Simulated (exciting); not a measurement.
## Zn K-edge absorption of ZnF2, all-electron BSE

Aim: the Zn K absorption edge of ZnF2 with the electron–hole interaction treated explicitly, and what each term of the kernel does.

Program: exciting sodium. Level of theory: X-ray absorption, core-level Bethe-Salpeter equation, exchange and statically screened direct term, Tamm-Dancoff, all-electron LAPW+lo PBEsol. Results are calculated unless marked as measured.

Most raw output is cut from this account.

## (1) Set-up

Symmetry: P4_2/mnm, No. 136, tetragonal system. The conventional cell has a = 4.705 Å, b = 4.705 Å, c = 3.134 Å, α = 90.00°, β = 90.00°, γ = 90.00°. Zn has 6 F at 2.01 to 2.05 Å nearest. Nearest to F lie 3 Zn at 2.01 to 2.05 Å. Farther neighbours and most contacts between anions are not listed.

As a file:

```cif
data_structure
_symmetry_space_group_name_H-M 'P4_2/mnm'
_symmetry_Int_Tables_number 136
_cell_length_a 4.7048
_cell_length_b 4.7048
_cell_length_c 3.1338
_cell_angle_alpha 90.000
_cell_angle_beta 90.000
_cell_angle_gamma 90.000
_cell_volume 69.37
loop_
_atom_site_label
_atom_site_type_symbol
_atom_site_symmetry_multiplicity
_atom_site_Wyckoff_symbol
_atom_site_fract_x
_atom_site_fract_y
_atom_site_fract_z
_atom_site_occupancy
Zn1 Zn 2 a 0.50000 0.50000 0.50000 1
F1 F 4 f 0.80240 0.19760 0.50000 1
```

Differences between curves are given as r.m.s. difference over r.m.s. height.

## (2) Ground state

The species files are the program's own, with muffin-tin radii set in the input.

Input file input.xml:

```
<input>
  <title>ZnF2</title>
  <structure speciespath="." autormt="false" epslat="1.0e-5">
    <crystal>
      <basevect>8.8907834695 0.0000000000 0.0000000000</basevect>
      <basevect>0.0000000000 8.8907834695 0.0000000000</basevect>
      <basevect>0.0000000000 0.0000000000 5.9220237283</basevect>
    </crystal>
    <species speciesfile="Zn.xml" rmt="2.138">
      <atom coord="0.5000000000 0.5000000000 0.5000000000"/>
      <atom coord="0.0000000000 0.0000000000 0.0000000000"/>
    </species>
    <species speciesfile="F.xml" rmt="1.550">
      <atom coord="0.8024000000 0.1976000000 0.5000000000"/>
      <atom coord="0.6976000000 0.6976000000 0.0000000000"/>
      <atom coord="0.1976000000 0.8024000000 0.5000000000"/>
      <atom coord="0.3024000000 0.3024000000 0.0000000000"/>
    </species>
  </structure>
  <groundstate do="fromscratch" xctype="GGA_PBE_SOL" ngridk="3 3 5" rgkmax="7" gmaxvr="14" nempty="8" swidth="0.001" maxscl="100" epsengy="1e-5"/>
</input>
```

The run is started by

```sh
$ OMP_NUM_THREADS=1 mpirun -n 2 exciting
```

Wall time 3.9 min (2 MPI ranks of Intel Xeon at 2.50GHz (Skylake/Cascade Lake), shared host).

The warnings file holds hints only, no warning.

The mesh shows a gap of 3.46 eV. Core levels (Dirac, from the valence top):

| atom | level | energy (eV) |
| --- | --- | --- |
| Zn | 2s1/2 | -1149.5 |
| Zn | 2p1/2 | -1011.7 |
| Zn | 2p3/2 | -987.9 |
| Zn | 3s1/2 | -121.7 |
| F | 1s1/2 | -650.8 |

## (3) A richer basis for the empty states

Each species file gets more local orbitals, built from u and its energy derivative at 0.15 Ha and u at 0.9 Ha.

input.xml is that of step 2.

Input file SPECIES.xml, added lines:

```
<lo l="L">  <!-- L = 0, 1, 2 -->
  <wf matchingOrder="0" trialEnergy="0.1500" searchE="false"/>
  <wf matchingOrder="1" trialEnergy="0.1500" searchE="false"/>
  <wf matchingOrder="0" trialEnergy="0.9000" searchE="false"/>
</lo>
```

The run is started by

```sh
$ OMP_NUM_THREADS=1 mpirun -n 2 exciting
```

Run time: 3 min. Hardware: 2 MPI ranks.

Against the first ground state the total energy moves by -15 meV an atom and the gap by -0.03 eV.

## (4) Screening, kernels and BSE for Zn atom 1

The absorber has 2 F at 2.01 Å and 4 F at 2.05 Å (octahedral, site symmetry mmm).

input.xml: that of step 3 with these lines changed.

```diff
@@ -19,3 +19,20 @@
   </structure>
-  <groundstate do="fromscratch" xctype="GGA_PBE_SOL" ngridk="3 3 5" rgkmax="7" gmaxvr="14" nempty="8" swidth="0.001" maxscl="100" epsengy="1e-5"/>
+  <groundstate do="skip" xctype="GGA_PBE_SOL" ngridk="3 3 5" rgkmax="7" gmaxvr="14" nempty="8" swidth="0.001" maxscl="100" epsengy="1e-5"/>
+  <xs xstype="BSE" ngridk="3 3 5" ngridq="3 3 5" vkloff="0.097 0.273 0.493" rgkmax="7" nempty="29" gqmax="3" lmaxapwwf="5" lmaxemat="2" broad="0.03050" tevout="true">
+    <energywindow intv="349.085 350.702" points="439"/>
+    <screening screentype="full" nempty="51"/>
+    <BSE xas="true" xasspecies="1" xasatom="1" xasedge="K" bsetype="singlet" nstlxas="1 25"/>
+    <qpointset>
+      <qpoint>0 0 0</qpoint>
+    </qpointset>
+    <plan>
+      <doonly task="xsgeneigvec"/>
+      <doonly task="writepmatxs"/>
+      <doonly task="scrgeneigvec"/>
+      <doonly task="scrwritepmat"/>
+      <doonly task="screen"/>
+      <doonly task="scrcoulint"/>
+      <doonly task="exccoulint"/>
+    </plan>
+  </xs>
 </input>
```

Input file input.xml for the last start (plan only):

```
  <plan>
    <doonly task="bse"/>
  </plan>
```

The run is started by

```sh
$ OMP_NUM_THREADS=1 mpirun -n 2 exciting
$ OMP_NUM_THREADS=2 exciting
```

Elapsed: 49 min, on 2 MPI ranks.

Wall time by task: xsgeneigvec 45 s, writepmatxs 28 s, scrgeneigvec 45 s, scrwritepmat 15 s, screen 12 min, scrcoulint 14 min, exccoulint 20 min, bse 25 s.

The Zn K spectrum of Zn atom 1 (energy from the Kohn–Sham onset, core level to the lowest empty state found on the meshes used, 9511.09 eV; the ground-state mesh sets it, and the shifted mesh has its lowest transition 0.48 eV above it; Im ε scaled to the maximum of the singlet run; cut below the end of the band set):

| E (eV) | isotropic | ε ⊥ c | ε ∥ c |
| --- | --- | --- | --- |
| -4.5 | 0.02 | 0.03 | 0.02 |
| -4.0 | 0.03 | 0.03 | 0.03 |
| -3.5 | 0.03 | 0.03 | 0.03 |
| -3.0 | 0.04 | 0.04 | 0.03 |
| -2.5 | 0.04 | 0.04 | 0.04 |
| -2.0 | 0.05 | 0.05 | 0.04 |
| -1.5 | 0.06 | 0.06 | 0.05 |
| -1.0 | 0.07 | 0.08 | 0.07 |
| -0.5 | 0.09 | 0.10 | 0.08 |
| 0.0 | 0.13 | 0.14 | 0.11 |
| 0.5 | 0.17 | 0.18 | 0.14 |
| 1.0 | 0.23 | 0.24 | 0.20 |
| 1.5 | 0.30 | 0.32 | 0.26 |
| 2.0 | 0.40 | 0.45 | 0.32 |
| 2.5 | 0.54 | 0.61 | 0.39 |
| 3.0 | 0.70 | 0.81 | 0.47 |
| 3.5 | 0.87 | 1.03 | 0.55 |
| 4.0 | 0.96 | 1.11 | 0.64 |
| 4.5 | 0.96 | 1.01 | 0.87 |
| 5.0 | 1.00 | 0.89 | 1.21 |
| 5.5 | 0.93 | 0.81 | 1.18 |
| 6.0 | 0.81 | 0.71 | 1.00 |
| 6.5 | 0.78 | 0.69 | 0.96 |
| 7.0 | 0.82 | 0.73 | 0.98 |
| 7.5 | 0.82 | 0.74 | 1.00 |
| 8.0 | 0.76 | 0.68 | 0.92 |
| 8.5 | 0.68 | 0.61 | 0.81 |
| 9.0 | 0.61 | 0.55 | 0.73 |
| 9.5 | 0.56 | 0.48 | 0.70 |
| 10.0 | 0.49 | 0.43 | 0.61 |
| 10.5 | 0.43 | 0.40 | 0.48 |
| 11.0 | 0.39 | 0.38 | 0.40 |
| 11.5 | 0.37 | 0.38 | 0.36 |
| 12.0 | 0.35 | 0.36 | 0.33 |
| 12.5 | 0.33 | 0.34 | 0.30 |
| 13.0 | 0.34 | 0.36 | 0.29 |
| 13.5 | 0.33 | 0.37 | 0.25 |
| 14.0 | 0.28 | 0.32 | 0.21 |
| 14.5 | 0.25 | 0.28 | 0.19 |
| 15.0 | 0.24 | 0.26 | 0.19 |
| 15.5 | 0.25 | 0.27 | 0.21 |
| 16.0 | 0.27 | 0.29 | 0.25 |
| 16.5 | 0.30 | 0.30 | 0.29 |
| 17.0 | 0.29 | 0.29 | 0.29 |
| 17.5 | 0.26 | 0.27 | 0.25 |
| 18.0 | 0.24 | 0.24 | 0.22 |
| 18.5 | 0.22 | 0.24 | 0.19 |
| 19.0 | 0.21 | 0.23 | 0.17 |
| 19.5 | 0.20 | 0.22 | 0.17 |
| 20.0 | 0.18 | 0.19 | 0.17 |
| 20.5 | 0.17 | 0.17 | 0.18 |
| 21.0 | 0.17 | 0.16 | 0.18 |
| 21.5 | 0.17 | 0.17 | 0.18 |
| 22.0 | 0.17 | 0.17 | 0.17 |
| 22.5 | 0.16 | 0.16 | 0.15 |

Maxima (height): 5.0 eV (1.00), 7.3 eV (0.83) and 16.7 eV (0.30).

The Hamiltonian has 2250 rows. The lowest groups of eigenvalues and the brightest ones, on the scale above (the program counts from the shifted mesh's onset, 0.48 eV higher). Core spinors bring spin-forbidden partners, so dark means forbidden by spin or by symmetry, and the shifted mesh splits states that symmetry would keep together:

| energy (eV) | states within 10 meV | relative strength |
| --- | --- | --- |
| -1.585 | 2 | dark |
| -0.368 | 2 | 0.0065 |
| -0.254 | 2 | 0.0049 |
| 0.208 | 2 | 0.022 |
| 0.265 | 2 | 0.0063 |
| 0.552 | 2 | 0.041 |
| 2.143 | 2 | 0.051 |
| 3.525 | 2 | 0.28 |
| 3.769 | 2 | 0.22 |
| 3.810 | 2 | 0.24 |
| 3.911 | 2 | 0.48 |
| 4.515 | 2 | 0.35 |
| 5.161 | 2 | 1.00 |
| 5.523 | 4 | 0.21 |

## (5) Independent particles

input.xml: that of step 4 with these lines changed.

```diff
@@ -23,3 +23,3 @@
     <screening screentype="full" nempty="51"/>
-    <BSE xas="true" xasspecies="1" xasatom="1" xasedge="K" bsetype="singlet" nstlxas="1 25"/>
+    <BSE xas="true" xasspecies="1" xasatom="1" xasedge="K" bsetype="IP" nstlxas="1 25"/>
     <qpointset>
@@ -28,9 +28,3 @@
     <plan>
-      <doonly task="xsgeneigvec"/>
-      <doonly task="writepmatxs"/>
-      <doonly task="scrgeneigvec"/>
-      <doonly task="scrwritepmat"/>
-      <doonly task="screen"/>
-      <doonly task="scrcoulint"/>
-      <doonly task="exccoulint"/>
+      <doonly task="bse"/>
     </plan>
```

The run is started by

```sh
$ OMP_NUM_THREADS=2 exciting
```

It took 3 s on 2 threads.

Maxima (height): 11.6 eV (0.95) and 18.3 eV (0.44). The spectrum differs from the singlet run by 80 % r.m.s. Moving the earlier curve by +5.9 eV leaves 19 %. The highest maximum lies at 11.6 eV (0.95), against 5.0 eV (1.00).

## (6) Exchange alone

input.xml: that of step 5 with these lines changed.

```diff
@@ -23,3 +23,3 @@
     <screening screentype="full" nempty="51"/>
-    <BSE xas="true" xasspecies="1" xasatom="1" xasedge="K" bsetype="IP" nstlxas="1 25"/>
+    <BSE xas="true" xasspecies="1" xasatom="1" xasedge="K" bsetype="RPA" nstlxas="1 25"/>
     <qpointset>
```

The run is started by

```sh
$ OMP_NUM_THREADS=2 exciting
```

It took 27 s on 2 threads.

Maxima (height): 11.6 eV (0.95) and 18.3 eV (0.44). The spectrum is that of the independent-particle run within 1 %.

## (7) Direct term alone

input.xml: that of step 6 with these lines changed.

```diff
@@ -23,3 +23,3 @@
     <screening screentype="full" nempty="51"/>
-    <BSE xas="true" xasspecies="1" xasatom="1" xasedge="K" bsetype="RPA" nstlxas="1 25"/>
+    <BSE xas="true" xasspecies="1" xasatom="1" xasedge="K" bsetype="triplet" nstlxas="1 25"/>
     <qpointset>
```

The run is started by

```sh
$ OMP_NUM_THREADS=2 exciting
```

Elapsed: 27 s, on 2 threads.

Maxima (height): 5.0 eV (1.00), 7.3 eV (0.83) and 16.7 eV (0.30). The spectrum is that of the singlet run within 1 %.

## (8) Broadening

Changed against the first singlet run: half width (eV) from 0.83 to 0.21.

input.xml: that of step 7 with these lines changed.

```diff
@@ -20,6 +20,6 @@
   <groundstate do="skip" xctype="GGA_PBE_SOL" ngridk="3 3 5" rgkmax="7" gmaxvr="14" nempty="8" swidth="0.001" maxscl="100" epsengy="1e-5"/>
-  <xs xstype="BSE" ngridk="3 3 5" ngridq="3 3 5" vkloff="0.097 0.273 0.493" rgkmax="7" nempty="29" gqmax="3" lmaxapwwf="5" lmaxemat="2" broad="0.03050" tevout="true">
-    <energywindow intv="349.085 350.702" points="439"/>
+  <xs xstype="BSE" ngridk="3 3 5" ngridq="3 3 5" vkloff="0.097 0.273 0.493" rgkmax="7" nempty="29" gqmax="3" lmaxapwwf="5" lmaxemat="2" broad="0.00772" tevout="true">
+    <energywindow intv="349.085 350.702" points="628"/>
     <screening screentype="full" nempty="51"/>
-    <BSE xas="true" xasspecies="1" xasatom="1" xasedge="K" bsetype="triplet" nstlxas="1 25"/>
+    <BSE xas="true" xasspecies="1" xasatom="1" xasedge="K" bsetype="singlet" nstlxas="1 25"/>
     <qpointset>
```

The run is started by

```sh
$ OMP_NUM_THREADS=2 exciting
```

It took 26 s on 2 threads.

The spectrum differs from the singlet run by 29 % r.m.s. The highest maximum lies at 5.2 eV (1.92), against 5.0 eV (1.00). Only the width of each line changes; the area stays. A table step wider than the lines misses their tops.

| E (eV) | first run | this run |
| --- | --- | --- |
| -4.0 | 0.03 | 0.01 |
| -3.0 | 0.04 | 0.01 |
| -2.0 | 0.05 | 0.01 |
| -1.0 | 0.07 | 0.02 |
| 0.0 | 0.13 | 0.06 |
| 1.0 | 0.23 | 0.16 |
| 2.0 | 0.40 | 0.33 |
| 3.0 | 0.70 | 0.70 |
| 4.0 | 0.96 | 1.27 |
| 5.0 | 1.00 | 1.39 |
| 6.0 | 0.81 | 0.58 |
| 7.0 | 0.82 | 0.94 |
| 8.0 | 0.76 | 0.84 |
| 9.0 | 0.61 | 0.62 |
| 10.0 | 0.49 | 0.46 |
| 11.0 | 0.39 | 0.35 |
| 12.0 | 0.35 | 0.36 |
| 13.0 | 0.34 | 0.42 |
| 14.0 | 0.28 | 0.23 |
| 15.0 | 0.24 | 0.19 |
| 16.0 | 0.27 | 0.30 |
| 17.0 | 0.29 | 0.37 |
| 18.0 | 0.24 | 0.21 |
| 19.0 | 0.21 | 0.20 |
| 20.0 | 0.18 | 0.17 |
| 21.0 | 0.17 | 0.14 |
| 22.0 | 0.17 | 0.22 |

## (9) A changed run

In this try the input is made faulty on purpose, to show what that does.

input.xml: that of step 8 with these lines changed.

```diff
@@ -20,5 +20,5 @@
   <groundstate do="skip" xctype="GGA_PBE_SOL" ngridk="3 3 5" rgkmax="7" gmaxvr="14" nempty="8" swidth="0.001" maxscl="100" epsengy="1e-5"/>
-  <xs xstype="BSE" ngridk="3 3 5" ngridq="3 3 5" vkloff="0.097 0.273 0.493" rgkmax="7" nempty="29" gqmax="3" lmaxapwwf="5" lmaxemat="2" broad="0.00772" tevout="true">
-    <energywindow intv="349.085 350.702" points="628"/>
-    <screening screentype="full" nempty="51"/>
+  <xs xstype="BSE" ngridk="3 3 5" ngridq="3 3 5" vkloff="0.097 0.273 0.493" rgkmax="7" nempty="29" gqmax="3" lmaxapwwf="5" lmaxemat="2" broad="0.03050" tevout="true">
+    <energywindow intv="349.085 350.702" points="439"/>
+    <screening screentype="full" nempty="8"/>
     <BSE xas="true" xasspecies="1" xasatom="1" xasedge="K" bsetype="singlet" nstlxas="1 25"/>
@@ -28,3 +28,6 @@
     <plan>
-      <doonly task="bse"/>
+      <doonly task="scrgeneigvec"/>
+      <doonly task="scrwritepmat"/>
+      <doonly task="screen"/>
+      <doonly task="scrcoulint"/>
     </plan>
```

Input file input.xml for the last start (plan only):

```
  <plan>
    <doonly task="bse"/>
  </plan>
```

The run is started by

```sh
$ OMP_NUM_THREADS=1 mpirun -n 2 exciting
$ OMP_NUM_THREADS=2 exciting
```

It took 19 min on 2 MPI ranks.

Wall time by task: scrgeneigvec 32 s, scrwritepmat 13 s, screen 3.2 min, scrcoulint 14 min, bse 29 s.

The input has a fault: far too few empty states in the screening. Against the singlet run the r.m.s. difference is 39 %. Moving the earlier curve by -1.5 eV leaves 16 %. The highest maximum lies at 3.2 eV (1.16), against 5.0 eV (1.00). The first bright state moves from 2.14 to 0.31 eV. Too few states underscreen, so the attraction is too strong.

| E (eV) | first run | this run |
| --- | --- | --- |
| -5.0 | 0.02 | 0.03 |
| -4.0 | 0.03 | 0.04 |
| -3.0 | 0.04 | 0.05 |
| -2.0 | 0.05 | 0.08 |
| -1.0 | 0.07 | 0.14 |
| 0.0 | 0.13 | 0.27 |
| 1.0 | 0.23 | 0.54 |
| 2.0 | 0.40 | 0.98 |
| 3.0 | 0.70 | 1.16 |
| 4.0 | 0.96 | 1.13 |
| 5.0 | 1.00 | 0.87 |
| 6.0 | 0.81 | 0.66 |
| 7.0 | 0.82 | 0.66 |
| 8.0 | 0.76 | 0.52 |
| 9.0 | 0.61 | 0.43 |
| 10.0 | 0.49 | 0.33 |
| 11.0 | 0.39 | 0.30 |
| 12.0 | 0.35 | 0.27 |
| 13.0 | 0.34 | 0.27 |
| 14.0 | 0.28 | 0.21 |
| 15.0 | 0.24 | 0.20 |
| 16.0 | 0.27 | 0.24 |
| 17.0 | 0.29 | 0.22 |
| 18.0 | 0.24 | 0.18 |
| 19.0 | 0.21 | 0.17 |
| 20.0 | 0.18 | 0.15 |
| 21.0 | 0.17 | 0.14 |
| 22.0 | 0.17 | 0.14 |

## (10) Ground state with other settings

Input file input.xml:

```
<input>
  <title>ZnF2</title>
  <structure speciespath="." autormt="false" epslat="1.0e-5">
    <crystal>
      <basevect>8.8907834695 0.0000000000 0.0000000000</basevect>
      <basevect>0.0000000000 8.8907834695 0.0000000000</basevect>
      <basevect>0.0000000000 0.0000000000 5.9220237283</basevect>
    </crystal>
    <species speciesfile="Zn.xml" rmt="2.138">
      <atom coord="0.5000000000 0.5000000000 0.5000000000"/>
      <atom coord="0.0000000000 0.0000000000 0.0000000000"/>
    </species>
    <species speciesfile="F.xml" rmt="1.550">
      <atom coord="0.8024000000 0.1976000000 0.5000000000"/>
      <atom coord="0.6976000000 0.6976000000 0.0000000000"/>
      <atom coord="0.1976000000 0.8024000000 0.5000000000"/>
      <atom coord="0.3024000000 0.3024000000 0.0000000000"/>
    </species>
  </structure>
  <groundstate do="fromscratch" xctype="GGA_PBE_SOL" ngridk="3 3 5" rgkmax="7" gmaxvr="14" nempty="8" swidth="0.001" maxscl="3" epsengy="1e-5"/>
</input>
```

SPECIES.xml, added lines is that of step 3.

The run is started by

```sh
$ OMP_NUM_THREADS=1 mpirun -n 2 exciting
```

It took 34 s on 2 MPI ranks.

The run stopped without converging, so none of its numbers is a property of the system.

The fault put into the input: the self-consistent loop is cut at three steps.

## (11) The levels of theory side by side

| level | curve passes 0.15 (eV) | highest maximum (eV) | its height |
| --- | --- | --- | --- |
| IP | 5.0 | 11.6 | 0.95 |
| RPA | 5.0 | 11.6 | 0.95 |
| direct only | 0.3 | 5.0 | 1.00 |
| singlet | 0.3 | 5.0 | 1.00 |

| E (eV) | IP | RPA | direct only | singlet |
| --- | --- | --- | --- | --- |
| -4.0 | 0.01 | 0.01 | 0.03 | 0.03 |
| -3.0 | 0.01 | 0.01 | 0.04 | 0.04 |
| -2.0 | 0.02 | 0.02 | 0.05 | 0.05 |
| -1.0 | 0.02 | 0.02 | 0.07 | 0.07 |
| 0.0 | 0.02 | 0.02 | 0.13 | 0.13 |
| 1.0 | 0.03 | 0.03 | 0.23 | 0.23 |
| 2.0 | 0.05 | 0.05 | 0.40 | 0.40 |
| 3.0 | 0.07 | 0.07 | 0.70 | 0.70 |
| 4.0 | 0.11 | 0.11 | 0.96 | 0.96 |
| 5.0 | 0.15 | 0.15 | 1.00 | 1.00 |
| 6.0 | 0.26 | 0.26 | 0.81 | 0.81 |
| 7.0 | 0.43 | 0.43 | 0.82 | 0.82 |
| 8.0 | 0.49 | 0.49 | 0.76 | 0.76 |
| 9.0 | 0.58 | 0.58 | 0.61 | 0.61 |
| 10.0 | 0.78 | 0.78 | 0.49 | 0.49 |
| 11.0 | 0.93 | 0.93 | 0.39 | 0.39 |
| 12.0 | 0.92 | 0.92 | 0.35 | 0.35 |
| 13.0 | 0.74 | 0.74 | 0.34 | 0.34 |
| 14.0 | 0.61 | 0.61 | 0.28 | 0.28 |
| 15.0 | 0.57 | 0.57 | 0.24 | 0.24 |
| 16.0 | 0.41 | 0.41 | 0.27 | 0.27 |
| 17.0 | 0.38 | 0.38 | 0.29 | 0.29 |
| 18.0 | 0.43 | 0.43 | 0.24 | 0.24 |
| 19.0 | 0.41 | 0.41 | 0.21 | 0.21 |
| 20.0 | 0.40 | 0.40 | 0.18 | 0.18 |
| 21.0 | 0.33 | 0.33 | 0.17 | 0.17 |
| 22.0 | 0.28 | 0.28 | 0.17 | 0.17 |

## (12) What came out

| Item | Value |
| --- | --- |
| absorber and edge | Zn K, atom 1 |
| surroundings | 2 F at 2.01 Å and 4 F at 2.05 Å (octahedral, site symmetry mmm) |
| first bright state | 2.14 eV from the Kohn–Sham onset, on this mesh |
| highest maximum | 5.0 eV |
| cost of the BSE run | 49 min on 2 MPI ranks of Intel Xeon at 2.50GHz (Skylake/Cascade Lake), shared host; the last task ran on as many threads |

In words: Is a core exciton bound? No bright one: the first bright state (over 5 % of the brightest) lies at 2.14 eV from the Kohn–Sham onset and at 1.67 eV from the lowest bare transition of its own mesh; weaker or dark states reach down to -1.59 eV. Changing the half width (eV) from 0.83 to 0.21 alters the spectrum by 29 % r.m.s. Exchange alone changes the independent-particle spectrum by 0.0 % r.m.s. Leaving exchange out of the full kernel changes the spectrum by 0.0 % r.m.s. Binding energies aren't converged on 45 k points, and fine structure above the first lines is partly noise of the mesh. The kernel cutoff is low for a compact core orbital, so the effect of exchange is a lower bound. The zero comes from the unshifted 3×3×5 ground-state mesh; it is exact only where the band minimum lies on that mesh. The Kohn–Sham onset, 9511 eV, is no photon energy (tabulated edge of the element: 9659 eV): the scale needs a rigid shift. Bands and screening come from semilocal DFT, whose small gap overscreens. Vibrations and energy-dependent lifetimes are left out. The structure is a published determination, not relaxed.

[Logs are printed without paths, hosts, clocks, repeated set-up lines and the standing remarks that a program may print on its own settings, such as how far it seeks lower states.]

[Hosts, paths, dates, database ids (printed as entryN), source tags and the programs' standing remarks are cut or masked in the printed files.]
